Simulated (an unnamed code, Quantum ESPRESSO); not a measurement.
# Bands by layer and vacuum level of monolayer H-MoSe2, part 6 of 6

Aim: the bands that angle-resolved photoemission would see on monolayer H-MoSe2, and the vacuum level.

From the literature, measured:
- Band energy, valence band maximum at K above valence band at Gamma: 0.4 eV (constant-current scanning tunnelling spectroscopy; MBE-grown monolayer on graphite; 77 K; K-point edge taken as mid-point of the transition from TMD to graphite states; MoSe2 spectrum not shown in the passage). “Visualizing band offsets and edge states in bilayer–monolayer transition metal dichalcogenides lateral heterojunction”, 2016, pmc:4735610.
- Band energy, valence band maximum at K relative to Fermi level: -1.53 eV (ARPES, 70 eV photons; MBE-grown monolayer, no potassium doping; 40 K; Relative to Fermi level, which depends on doping and substrate; only differences between band energies compare with an ideal-crystal calculation). “Direct observation of the transition from indirect to direct bandgap in atomically thin epitaxial MoSe2”, 2014, arxiv:1401.3386.
- Work function, local work function difference between wire and hole regions (not absolute): 0.16 eV (field emission resonance spectroscopy with STM; MBE-grown islands on hBN nanomesh on Ru(0001); 77 K; Work function difference approximated from first field emission resonance peak; modulation imposed by underlying hBN/Ru moiré, not an absolute work function). “Band gap renormalization and work function tuning in MoSe2/hBN/Ru(0001) heterostructures”, 2016, arxiv:1609.01777.

The unnamed code and Quantum ESPRESSO 7.5; DFT, LDA, plane-wave PAW, default files, scalar-relativistic (the session's first sound run).

So far. Step 4 (Bands by layer): The largest force component on a free atom is 0.129 eV/Å. The relaxation held a dispersion term that this run leaves out, so the two needn't agree; the term doesn't enter the levels.

### Step 8. Quantum ESPRESSO: bands

Level of this step: DFT, LDA, plane waves, ultrasoft GBRV pseudopotentials, scalar-relativistic (Quantum ESPRESSO).

The bands are solved at chosen points on the fixed potential, and their plane-wave coefficients give each state's share by layer.

bands.in

```
&control
  calculation = 'bands'
  prefix = 'pes'
  outdir = './tmp'
  pseudo_dir = './pp'
  verbosity = 'high'
/
&system
  ibrav = 0
  nat = 3
  ntyp = 2
  ecutwfc = 40.0
  ecutrho = 200.0
  occupations = 'smearing'
  nbnd = 21
  smearing = 'fd'
  degauss = 0.00147
/
&electrons
  conv_thr = 1.8e-08
  mixing_beta = 0.3
  electron_maxstep = 120
  mixing_mode = 'local-TF'
  diago_full_acc = .true.
/
ATOMIC_SPECIES
Se 78.9710 se_lda_v1.uspp.F.UPF
Mo 95.9500 mo_lda_v1.uspp.F.UPF
CELL_PARAMETERS angstrom
 3.207597680 -0.000000000 -0.000000000
 -1.603798840 2.777861076 0.000000000
 -0.000000000 0.000000000 18.225535999
ATOMIC_POSITIONS crystal
Se -0.000000000 -0.000000000 0.591150361
Mo 0.333333333 0.666666667 0.499940976
Se -0.000000000 -0.000000000 0.408731329
K_POINTS crystal
48
 0.33333333 0.33333333 0.00000000 1
 0.31666667 0.31666667 0.00000000 1
 0.30000000 0.30000000 0.00000000 1
 0.28333333 0.28333333 0.00000000 1
 0.26666667 0.26666667 0.00000000 1
 0.25000000 0.25000000 0.00000000 1
 ! [... 40 more points ...]
 0.36666667 0.26666667 0.00000000 1
 0.35000000 0.30000000 0.00000000 1
```

Launch:

```sh
$ OMP_NUM_THREADS=1 mpirun -n 4 pw.x -nk 4 -in bands.in > bands.out
```

Numbers of over 12 decimals in the logs are rounded to 6 here.

Output:

```text
[banner, memory and clock lines left out]
Program PWSCF v.7.5 starts

          URL

     Atomic positions and unit cell read from directory:
     ./tmp/pes.save/

     Message from routine setup:
     using ibrav=0 with symmetry is DISCOURAGED, use correct ibrav instead

     G-vector sticks info

     bravais-lattice index     =            0
     lattice parameter (alat)  =       6.0615  a.u.
     unit-cell volume          =    1095.8909 (a.u.)^3
     number of atoms/cell      =            3
     number of atomic types    =            2
     number of electrons       =        26.00
     number of Kohn-Sham states=           21
     kinetic-energy cutoff     =      40.0000  Ry
     charge density cutoff     =     200.0000  Ry
     Exchange-correlation= SLA  PZ   NOGX NOGC
                           (   1   1   0   0   0   0   0)

     celldm(1)=   6.061481  celldm(2)=   0.000000  celldm(3)=   0.000000
     celldm(4)=   0.000000  celldm(5)=   0.000000  celldm(6)=   0.000000

     crystal axes: (cart. coord. in units of alat)
               a(1) = (   1.000000  -0.000000  -0.000000 )
               a(2) = (  -0.500000   0.866025   0.000000 )
               a(3) = (  -0.000000   0.000000   5.681989 )

     reciprocal axes: (cart. coord. in units 2 pi/alat)
               b(1) = (  1.000000  0.577350  0.000000 )
               b(2) = (  0.000000  1.154701  0.000000 )
               b(3) = (  0.000000  0.000000  0.175995 )

     PseudoPot. # 1 for Se read from file:
     ./pp/se_lda_v1.uspp.F.UPF
     Pseudo is Ultrasoft + core correction, Zval =  6.0
     Generated by new atomic code, or converted to UPF format
     Using radial grid of  877 points,  6 beta functions with:
                l(1) =   0
                l(2) =   0
                l(3) =   1
                l(4) =   1
                l(5) =   2
                l(6) =   2
     Q(r) pseudized with  8 coefficients,  rinner =    1.300   1.300   1.300
                                                       1.300   1.300

     PseudoPot. # 2 for Mo read from file:
     ./pp/mo_lda_v1.uspp.F.UPF
     Pseudo is Ultrasoft + core correction, Zval = 14.0
     Generated by new atomic code, or converted to UPF format
     Using radial grid of  889 points,  6 beta functions with:
                l(1) =   0
                l(2) =   0
                l(3) =   1
                l(4) =   1
                l(5) =   2
                l(6) =   2
     Q(r) pseudized with  6 coefficients,  rinner =    1.000   1.000   1.000
                                                       1.000   1.000

     atomic species   valence    mass     pseudopotential
     Se                6.00    78.97100     Se( 1.00)
     Mo               14.00    95.95000     Mo( 1.00)

      6 Sym. Ops. (no inversion) found

                                    s                        frac. trans.

      isym =  1     identity

 cryst.   s( 1) = (     1          0          0      )
                  (     0          1          0      )
                  (     0          0          1      )

 cart.    s( 1) = (  1.0000000 -0.0000000  0.0000000 )
                  (  0.0000000  1.0000000  0.0000000 )
                  (  0.0000000  0.0000000  1.0000000 )

      isym =  2     120 deg rotation - cryst. axis [0,0,1]

 cryst.   s( 2) = (     0          1          0      )
                  (    -1         -1          0      )
                  (     0          0          1      )

 cart.    s( 2) = ( -0.5000000 -0.8660254  0.0000000 )
                  (  0.8660254 -0.5000000  0.0000000 )
                  (  0.0000000  0.0000000  1.0000000 )

      isym =  3     120 deg rotation - cryst. axis [0,0,-1]

 cryst.   s( 3) = (    -1         -1          0      )
                  (     1          0          0      )
                  (     0          0          1      )

 cart.    s( 3) = ( -0.5000000  0.8660254  0.0000000 )
[...]
isym =  4     inv. 180 deg rotation - cart. axis [1,0,0]

 cryst.   s( 4) = (    -1          0          0      )
[...]
cart.    s( 4) = ( -1.0000000 -0.0000000  0.0000000 )
[...]
isym =  5     inv. 180 deg rotation - cryst. axis [0,1,0]

 cryst.   s( 5) = (     1          1          0      )
[...]
cart.    s( 5) = (  0.5000000  0.8660254  0.0000000 )
[...]
(  0.0000000  0.0000000  1.0000000 )

      isym =  6     inv. 180 deg rotation - cryst. axis [1,1,0]

 cryst.   s( 6) = (     0         -1          0      )
                  (    -1          0          0      )
                  (     0          0          1      )

 cart.    s( 6) = (  0.5000000 -0.8660254  0.0000000 )
                  ( -0.8660254 -0.5000000  0.0000000 )
                  (  0.0000000  0.0000000  1.0000000 )

   Cartesian axes

     site n.     atom                  positions (alat units)
         1        Se     tau(   1) = (   0.0000000   0.0000000   3.3589101  )
         2        Mo     tau(   2) = (  -0.0000000   0.5773503   2.8406593  )
         3        Se     tau(   3) = (   0.0000000   0.0000000   2.3224071  )

   Crystallographic axes

     site n.     atom                  positions (cryst. coord.)
         1        Se     tau(   1) = (  0.0000000  0.0000000  0.5911504  )
         2        Mo     tau(   2) = (  0.3333333  0.6666667  0.4999410  )
[...]
number of k points=    48  Fermi-Dirac smearing, width (Ry)=  0.0015
                       cart. coord. in units 2pi/alat
        k(    1) = (   0.3333333   0.5773503   0.0000000), wk =   0.0416667
        k(    2) = (   0.3166667   0.5484828   0.0000000), wk =   0.0416667
        k(    3) = (   0.3000000   0.5196152   0.0000000), wk =   0.0416667
        k(    4) = (   0.2833333   0.4907477   0.0000000), wk =   0.0416667
        k(    5) = (   0.2666667   0.4618802   0.0000000), wk =   0.0416667
        k(    6) = (   0.2500000   0.4330127   0.0000000), wk =   0.0416667
        k(    7) = (   0.2333333   0.4041452   0.0000000), wk =   0.0416667
        k(    8) = (   0.2166667   0.3752777   0.0000000), wk =   0.0416667
        k(    9) = (   0.2000000   0.3464102   0.0000000), wk =   0.0416667
        k(   10) = (   0.1833333   0.3175426   0.0000000), wk =   0.0416667
[...]
cryst. coord.
[...]
k(   44) = (   0.4166667   0.1666667   0.0000000), wk =   0.0416667
        k(   45) = (   0.4000000   0.2000000   0.0000000), wk =   0.0416667
        k(   46) = (   0.3833333   0.2333333   0.0000000), wk =   0.0416667
        k(   47) = (   0.3666667   0.2666667   0.0000000), wk =   0.0416667
        k(   48) = (   0.3500000   0.3000000   0.0000000), wk =   0.0416667

     Dense  grid:    52433 G-vectors     FFT dimensions: (  27,  27, 160)

     Smooth grid:    37399 G-vectors     FFT dimensions: (  25,  25, 144)

     The potential is recalculated from file :
     ./tmp/pes.save/charge-density

     negative rho (up, down):  2.531E-03 0.000E+00
     Starting wfcs are   21 randomized atomic wfcs

     Band Structure Calculation
     Davidson diagonalization with overlap

     Computing kpt #:     1  of    12 on this pool

     Computing kpt #:     2  of    12 on this pool

     Computing kpt #:     3  of    12 on this pool

     Computing kpt #:     4  of    12 on this pool

     Computing kpt #:     5  of    12 on this pool

     Computing kpt #:     6  of    12 on this pool

     Computing kpt #:     7  of    12 on this pool

     Computing kpt #:     8  of    12 on this pool

     Computing kpt #:     9  of    12 on this pool

     Computing kpt #:    10  of    12 on this pool

     Computing kpt #:    11  of    12 on this pool

     Computing kpt #:    12  of    12 on this pool

     ethr =  6.92E-11,  avg # of iterations = 73.9

     End of band structure calculation

          k = 0.3333 0.5774 0.0000 (  4740 PWs)   bands (ev):

   -60.3116 -34.6129 -34.5715 -34.5482 -12.0137 -12.0051  -5.1856  -4.5973
    -4.0171  -3.2080  -2.9205  -2.0176   0.2263   1.9833   2.7672   3.6185
     5.0901   7.0638   7.0803   9.2006  10.3168

          k = 0.3167 0.5485 0.0000 (  4734 PWs)   bands (ev):

   -60.3118 -34.6183 -34.5642 -34.5485 -12.0210 -12.0174  -5.1689  -4.6800
    -3.9124  -3.1984  -2.9347  -1.9916   0.2010   2.0106   2.7838   3.5818
     5.0660   6.9061   7.3056   9.1443  10.1484

          k = 0.3000 0.5196 0.0000 (  4730 PWs)   bands (ev):

   -60.3122 -34.6273 -34.5496 -34.5491 -12.0571 -12.0441  -5.1147  -4.8199
    -3.7020  -3.1732  -2.9758  -1.9138   0.1280   2.0818   2.8250   3.4724
     5.0000   6.8608   7.5550   8.9926   9.7703

          k = 0.2833 0.4907 0.0000 (  4716 PWs)   bands (ev):

   -60.3131 -34.6341 -34.5515 -34.5317 -12.1270 -12.0839  -5.0189  -4.9314
    -3.4903  -3.1163  -3.0322  -1.7941   0.0235   2.1661   2.8772   3.3087
     4.9054   6.9253   7.8127   8.7849   9.3548

          k = 0.2667 0.4619 0.0000 (  4718 PWs)   bands (ev):

   -60.3144 -34.6368 -34.5542 -34.5137 -12.2275 -12.1399  -4.9918  -4.8800
    -3.3651  -3.0888  -2.9705  -1.6472  -0.0908   2.2212   2.9253   3.1279
     4.7986   7.0754   8.0396   8.5464   8.9942

          k = 0.2500 0.4330 0.0000 (  4706 PWs)   bands (ev):

[...]
4.6964   7.2768   8.0964   8.2862   8.7966

          k = 0.2333 0.4041 0.0000 (  4696 PWs)   bands (ev):

[...]
4.6116   7.4420   7.9717   8.0076   8.6293

          k = 0.2167 0.3753 0.0000 (  4672 PWs)   bands (ev):

[...]
4.5482   7.3353   7.7156   8.0530   8.3440

          k = 0.2000 0.3464 0.0000 (  4676 PWs)   bands (ev):

[...]
4.5002   7.0516   7.4176   7.9865   8.3697

          k = 0.1833 0.3175 0.0000 (  4682 PWs)   bands (ev):

[...]
4.4547   6.7457   7.1213   7.6878   8.6659

[...]
k = 0.4167 0.4330 0.0000 (  4698 PWs)   bands (ev):

[...]
4.5303   6.1895   8.6628   8.9598   9.1993

          k = 0.4000 0.4619 0.0000 (  4708 PWs)   bands (ev):

[...]
4.7068   6.3253   8.6191   8.7788   9.3630

          k = 0.3833 0.4907 0.0000 (  4710 PWs)   bands (ev):

[...]
-3.6379  -2.9614  -2.8583  -1.8863   0.0912   2.1657   2.9751   3.3869
     4.8643   6.4820   8.1522   8.9068   9.6474

          k = 0.3667 0.5196 0.0000 (  4718 PWs)   bands (ev):

   -60.3121 -34.6319 -34.5493 -34.5461 -12.0438 -12.0380  -5.1350  -4.8733
    -3.7356  -3.0953  -2.9509  -1.9453   0.1522   2.0774   2.8545   3.5020
     4.9873   6.6593   7.7188   9.0389   9.9309

          k = 0.3500 0.5485 0.0000 (  4734 PWs)   bands (ev):

   -60.3117 -34.6191 -34.5636 -34.5485 -12.0202 -12.0157  -5.1714  -4.6892
    -3.9129  -3.1898  -2.9311  -1.9960   0.2044   2.0096   2.7875   3.5861
     5.0643   6.8562   7.3501   9.1516  10.1866

     XML data file, pseudopotentials, collected wavefunctions

```

A(k,E), total over k along the path and E. Zero: valence-band maximum.

Ten even steps from '_' (0.05 eV⁻¹) to '@' (4.12 eV⁻¹), each cell a mean:
```
____..::::::::::..__....::....____..::::::--------::::..____
..__________....::::::--==--::::--::......::------==..__....
::--::....______..--**@@@@@@##==::....::::........::------::
::--==++++==----==++**::::::++++++++==::....::------------::
::::----::--====++--..______..::==----==++++==--------::::::
::::....::------..______________..::::::....__________..::::
____________________________________________________________
____________________________________________________________
::::..____________________________________________......::::
....::::::::::::----------------::..__....::------::::......
______..::--++++======******++======++++====------..________
______::::::::----------------==++++++--::........::..______
::::::....::::..======**##**==--------------------====::::..
::......::....::::--**==--==++==......----::::::....::::::::
----====::::----==--..______..--==::____....::::::----====--
==++**++++==++==::______________::==--..............::--====
----....::==--..__________________..--++----::::::::::::----
--....::--::::..__________________....::--::......______..--
--==++==--::..::::..__________..::::::::::::--::::------==--
::::....__________..::::::::::::..______::::......::----::::
__________________________________________..::::::....______
____________________________________________________________
```
Columns: k along the path (Å⁻¹) from 0 to 3.09; rows upwards: E (eV) from -6.85 to 4.46.

Peaks of A(k,E) at the labelled points: for each region the eleven nearest the zero at most, each over 6 % of that point's highest, and the highest may be left out; weight and spread sum the levels within three half widths or 0.3 eV, so near peaks share levels. Peaks of the spectral function, the first 40 of 72 rows:

```tsv
point	weight on	E (eV)	A (1/eV)	weight near the peak	rms spread of levels (eV)
K	total	-5.41	1.845	2	0.294
K	total	-4.83	1.996	3	0.477
K	total	-4.25	1.974	2	0.29
K	total	-3.39	2.347	2	0.144
K	total	-3.19	2.333	2	0.144
K	total	-2.25	1.765	1	0
K	total	-0.01	1.661	1	0
K	total	1.75	1.753	1	0
K	total	2.53	1.804	1	0
K	total	3.39	1.746	1	0
K	top	-5.41	0.503	0.6	0.292
K	top	-4.83	0.648	0.903	0.463
K	top	-4.25	0.602	0.638	0.29
K	top	-3.17	0.836	0.655	0.139
K	top	-2.25	0.507	0.285	0
K	top	-0.01	0.201	0.116	0
K	top	1.77	0.135	0.06	0
K	top	2.53	0.478	0.285	0
K	top	3.39	0.282	0.156	0
K	middle	-5.41	0.182	0.149	0.276
K	middle	-4.81	0.132	0.18	0.258
K	middle	-4.25	0.257	0.18	0.258
K	middle	-3.43	0.525	0.323	0.06
K	middle	-2.25	0.23	0.126	0
K	middle	-0.01	0.97	0.598	0
K	middle	1.75	0.844	0.501	0
K	middle	2.53	0.422	0.203	0
K	middle	3.39	0.809	0.483	0
Γ	total	-5.73	1.615	1	0
Γ	total	-2.13	4.895	3	0.013
Γ	total	-1.05	3.552	3	0.259
Γ	total	-0.51	2.073	3	0.259
Γ	total	3.23	4.555	4	0.133
Γ	total	3.39	4.57	4	0.133
Γ	top	-5.73	0.335	0.207	0
Γ	top	-2.11	0.876	0.535	0.013
Γ	top	-1.05	0.617	0.558	0.268
Γ	top	-0.51	0.432	0.558	0.268
Γ	top	3.41	1.57	1.354	0.133
Γ	middle	-5.73	0.59	0.367	0
```

Levels are drawn here with a half width of 0.2 eV, so heights of A(k,E) don't compare between steps with other widths.

### Step 9. Cross-check between programs

Same cell, functional and SCF mesh; potentials, basis and cutoffs are each program's own. Levels count from each run's own zero.

```tsv
quantity	unnamed code	QE
ionisation potential, upper face (eV)	5.52	5.53
level at K (eV)	-2.25	-2.24
level at K (eV)	0.00	0.00
level at K (eV)	1.76	1.76
level at K (eV)	2.54	2.54
level at Γ (eV)	-2.13	-2.13
level at Γ (eV)	-2.10	-2.10
level at Γ (eV)	-1.05	-1.05
level at Γ (eV)	-0.50	-0.50
level at M (eV)	-2.06	-2.05
level at M (eV)	-0.76	-0.76
level at M (eV)	-0.46	-0.46
level at M (eV)	2.21	2.21
```

### Step 10. Summary of results

* ionisation potential: 5.52 eV
* electron affinity (Kohn–Sham): 3.93 eV

**Reading.** The valence top of monolayer H-MoSe2 lies 5.52 eV below the vacuum and the lowest empty level 3.93 eV. The gap on the path is indirect, from K to a point between K and Γ. The scalar-relativistic gap is 0.75 eV wider than in the crystal as given, the usual direction, since the bands that disperse along the stacking narrow in few sheets; relaxation of the sheet may add to it. At 21.2 eV the valence spectrum has its highest listed peaks within 10.8 eV at 0.7 eV (Mo 4d), 1.7 eV (Mo 4d), 3.1 eV (Mo 4d), 3.7 eV (Se 4p) and 5.1 eV (Se 4p). At 1486.7 eV the valence spectrum has its highest listed peaks within 13 eV at 0.8 eV (Mo 4d), 1.7 eV (Se 4p), 3.2 eV (Se 4p), 3.7 eV (Se 4p) and 12.6 eV (Se 4s). The shell named is the one with most of the intensity, cross sections included, not always the one with most states there. In the main run, from 1486.7 eV towards hard X-rays the Se 4s share grows by 24 points, as its cross section falls more slowly with photon energy than those of the shells it gains on. The plane-wave programs agree on the ionisation potential, upper face to 0.01 eV. Over the 12 levels in this table, those of QE differ from the unnamed code's by 0.002 eV on average and 0.007 eV at most, matching each to the nearest level within 0.3 eV. No difference from the measured values is worked out, since they weren't matched one to one with these outputs. The affinity uses the Kohn–Sham gap, which is too small, so the true affinity is lower and the true ionisation potential usually higher.

[Logs are printed without paths, hosts, clocks, repeated set-up lines and the standing remarks that a program may print on its own settings, such as how far it seeks lower states.]

[Hosts, paths, dates, database ids (printed as entryN), source tags and the programs' standing remarks are cut or masked in the printed files.]

[Maps of the electrostatic potential energy from the unnamed code leave out the sawtooth potential of an applied field or a dipole correction, so their vacuum need not be flat; work functions include it.]
